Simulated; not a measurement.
# MgBr2 (model structure): convergence and level of theory in optics, part 2 of 2

Aim: to see which settings the spectrum of MgBr2 (model structure) depends on, and what each costs. The structure is a model built here, which may or may not match a known phase.

DFT, PBE, plane-wave PAW, default files, scalar-relativistic, independent-particle optical response without local fields.

So far. Step 5 (Hybrid HSE06): Against “PBE on a coarse mesh, 7×7×1”: The static polarisability goes from 1.34 to 1.08 Å and the least direct gap goes from 4.77 to 5.98 eV, at 103 times that run's time. Step 6 (Scissors of 1 eV): The static polarisability goes from 1.42 to 1.27 Å, the least direct gap goes from 4.77 to 5.77 eV, the onset goes from 4.77 to 5.77 eV and the strongest peak goes from 9.90 to 10.9 eV, at about the same cost.

In doubt: masses and optical values from hybrid runs of this build are listed as unsure, which bears on optical spectra.

## Step 7: Another setting tried

In this try the input is made faulty on purpose, to show what that does.

input.yaml reads:

```yaml
crystal:
  lattice:
    - [3.8813211263, -2.9e-09, 0.0]
    - [-1.9406605606, 3.3613226971, 0.0]
    - [0.0, 0.0, 18.02]
  atoms:
    - { symbol: Br, position: [0.0, 0.0, 0.5836837474] }
    - { symbol: Br, position: [0.6666666667, 0.3333333333, 0.4163162526] }
    - { symbol: Mg, position: [0.3333333333, 0.6666666667, 0.5] }
kpoints:
  mp_grid: { grid: [8, 8, 1] }
scf:
  occupations: { method: fixed }
  max_iter: 60
hamiltonian:
  xc: pbe
  pseudopotentials: { kind: paw }
output:
  optics:
    e_range: [0, 12]
    de: 0.05
    sigma: 0.15
    nscf_kmesh: { grid: [15, 15, 1] }
    bands: { spectra_wanted_up_to: 12 }
    scheme: cold
```

Launch:

```bash
$ dft run input.yaml --threads 4 --pin off --max-ram 8192MiB --backend cpu --events-out ev --progress --plain --runs-dir out
```

Numbers of over 12 decimals in the logs are rounded to 6 here.

What it wrote:

```text
Error: YAML parse error: error: line 25 column 13: output.optics.scheme: cold is refused: its kernel is skewed, so a line and its antiresonant partner do not cancel as a pair of levels closes, which can overweight such pairs tenfold and more. Type one of fermi_dirac, gaussian, methfessel_paxton (the default is gaussian). cold is still served as scf.occupations.method
  --> <input>:25:13
   |
23 |     nscf_kmesh: { grid: [15, 15, 1] }
24 |     bands: { spectra_wanted_up_to: 12 }
25 |     scheme: cold
```

The job ended after 0.02 s (4 threads of Intel Xeon Platinum 8559C (Emerald Rapids), shared host; peak memory 0.03 GiB).

The run ended with an error.

The fault put into the input: cold smearing asked as the line shape (output.optics.scheme = "cold").

The base run's input doesn't have this fault.

## Step 8: Functional PBEsol

The cell stays as it is, so only the potential changes with the functional.

This step: DFT, PBEsol, plane-wave PAW, default files, scalar-relativistic, independent-particle optical response without local fields.

Changes to input.yaml since step 7:

```diff
@@ -13,5 +13,4 @@
   occupations: { method: fixed }
-  max_iter: 60
 hamiltonian:
-  xc: pbe
+  xc: pbesol
   pseudopotentials: { kind: paw }
@@ -24,2 +23 @@
     bands: { spectra_wanted_up_to: 12 }
-    scheme: cold
```

What it wrote:

```text
[...]
Crystal: 3 atoms, lattice volume = 235.096 Å³
Basis set: ecut = 420 eV, 4645 PW (Γ)
Bands: 16, of which v1, the nominal top of the filled ones, is band 12 counted from 1 (11 counted from 0)
[...]
k-points: 10 of 64
[...]
SCF 1 converged in 8 iterations: F = -7389.494396 eV  dr2 = 2.03e-12
[...]
SCF converged after 8 iterations
Free energy (F): -7389.494396 eV
[...]
Fermi energy:    -4.082757 eV
[...]
(head of the table of spectra)
# eps_inf(xx yy zz) = 2.014286 2.014286 1.906798
# eps_inf_bands = all
# eps_inf_summed_bands(xx yy zz) = 1.991098 1.991098 1.883858
# eps_inf_completed(xx yy zz) = 2.014286 2.014286 1.906798
# k_sum = mesh_cells
# eps2_relative_error = 0.0006
# eps_inf_relative_error = 0.0042
# f_sum_n_eff(xx yy zz) = 14.166144 14.166144 14.178454 of n_electrons = 24.000000
# f_sum_n_eff_momentum_only(xx yy zz) = 13.964578 13.964578 14.029482
# n_bands = 41
# n_bands_set_by = photon_energy
# valid_up_to_ev = 17.290673
# evaluated_top_ev = 94.600000
# all_electron_strengths = true
# band_completion = completed
# lanczos_steps = 9
# wanted_up_to_ev = 12.000000
# change_inside_cells = 0.0008 (estimated)
```

Run time: 8.3 s. Hardware: 4 threads; peak memory 1.1 GiB.

Numbers from this step:

* static polarisability along x: 1.454 Å
* onset (0.5 % absorbance, or the direct gap if higher): 4.688 eV
* strongest absorbance peak: 7.087 eV
* peak absorbance: 18.64 %
* least direct gap on the mesh: 4.688 eV
* bands summed: 41
* spectra valid up to: 17.29 eV
* electrons in the f-sum: 14.17

The absorbance of the free sheet has structure finer than the step of the table below, so its rows give means over 0.25 eV, whole bins alone (the curve runs from 0 to 12 eV). Peaks (eV: height): base run 7.200: 17.7, 8.600: 15.9, 9.150: 16.4, 9.900: 18.8; functional PBEsol 7.100: 18.6, 8.550: 16.6, 9.100: 16.9, 9.900: 18.5.

The runs together. Table of absorbance of the free sheet by photon energy; means over each step:

| photon energy (eV) | base run (%) | functional PBEsol (%) |
| --- | --- | --- |
| 4.25 | 5.1e-5 | 7.5e-4 |
| 4.50 | 0.0531 | 0.201 |
| 4.75 | 1.14 | 1.72 |
| 5.00 | 2.34 | 2.40 |
| 5.25 | 2.35 | 2.38 |
| 5.50 | 2.35 | 2.40 |
| 5.75 | 2.44 | 2.56 |
| 6.00 | 2.92 | 3.32 |
| 6.25 | 4.21 | 5.41 |
| 6.50 | 9.41 | 11.2 |
| 6.75 | 14.6 | 15.3 |
| 7.00 | 15.7 | 17.5 |
| 7.25 | 16.9 | 16.3 |
| 7.50 | 13.5 | 12.4 |
| 7.75 | 11.0 | 10.6 |
| 8.00 | 12.4 | 12.4 |
| 8.25 | 12.1 | 11.9 |
| 8.50 | 14.2 | 15.3 |
| 8.75 | 14.4 | 14.1 |
| 9.00 | 15.0 | 15.5 |
| 9.25 | 15.4 | 15.4 |
| 9.50 | 14.3 | 14.6 |
| 9.75 | 17.5 | 17.6 |
| 10.00 | 17.9 | 17.2 |
| 10.25 | 13.9 | 12.5 |
| 10.50 | 9.93 | 9.21 |
| 10.75 | 7.71 | 7.22 |
| 11.00 | 6.73 | 6.31 |
| 11.25 | 6.24 | 6.17 |
| 11.50 | 6.88 | 6.56 |
| 11.75 | 7.22 | 7.10 |

The static polarisability goes from 1.42 to 1.45 Å, the least direct gap goes from 4.77 to 4.69 eV, the onset goes from 4.77 to 4.69 eV and the strongest peak, at 9.90 eV before, now lies at 7.09 eV (another peak of like height takes the lead), at about the same cost.

## Step 9: The ladder

Missteps, static runs and runs along another axis are left out of this table.

Times are for 4 threads of Intel Xeon Platinum 8559C (Emerald Rapids), shared host. Results by setting:

```csv
no.,run,static polarisability along x (Å),least direct gap on the mesh (eV),time,memory (GiB)
1,spectrum,1.421,4.767,8.2 s,1.1
2,"PBE on a coarse mesh, 7×7×1 (k not converged)",1.341,4.766,1.6 s,0.47
3,hybrid HSE06 (k not converged),1.081,5.978,2.7 min,1.8
4,scissors of 1 eV,1.269,5.767,7.8 s,0.99
5,functional PBEsol,1.454,4.688,8.3 s,1.1
```

## Step 10: Summary of results

* static polarisability along x: 1.42 Å
* onset (0.5 % absorbance, or the direct gap if higher): 4.77 eV
* strongest absorbance peak: 9.90 eV
* peak absorbance: 18.8 %

In words: The static polarisability, missteps apart, moves most in “hybrid HSE06, against PBE on a coarse mesh, 7×7×1” (-19 %), “scissors of 1 eV” (-11 %) and “PBE on a coarse mesh, 7×7×1” (-6 %). Lines 0.15 eV wide carry a tail of absorption under the direct gap, past the threshold already at 4.67 eV. Across the runs of step 9 the static polarisability along x runs from 1.08 Å (hybrid HSE06 (k not converged)) to 1.45 Å (functional PBEsol), while the wall time spans a factor of 103. Excitons and phonon-assisted transitions are missing, and so are local fields; PBE gaps are as a rule too small, which pulls the onset down and the polarisability up. In the base run ε includes the program's bounded estimate of what the bands above those summed add. In the base run the cell is 18.0 Å high, and the in-plane polarisability is (ε − 1) times that height over 4π; a run in another cell uses its own height.

[Logs are printed without paths, hosts, clocks, repeated set-up lines and the standing remarks that a program may print on its own settings, such as how far it seeks lower states.]

[Hosts, paths, dates, database ids (printed as entryN), source tags and the programs' standing remarks are cut or masked in the printed files.]
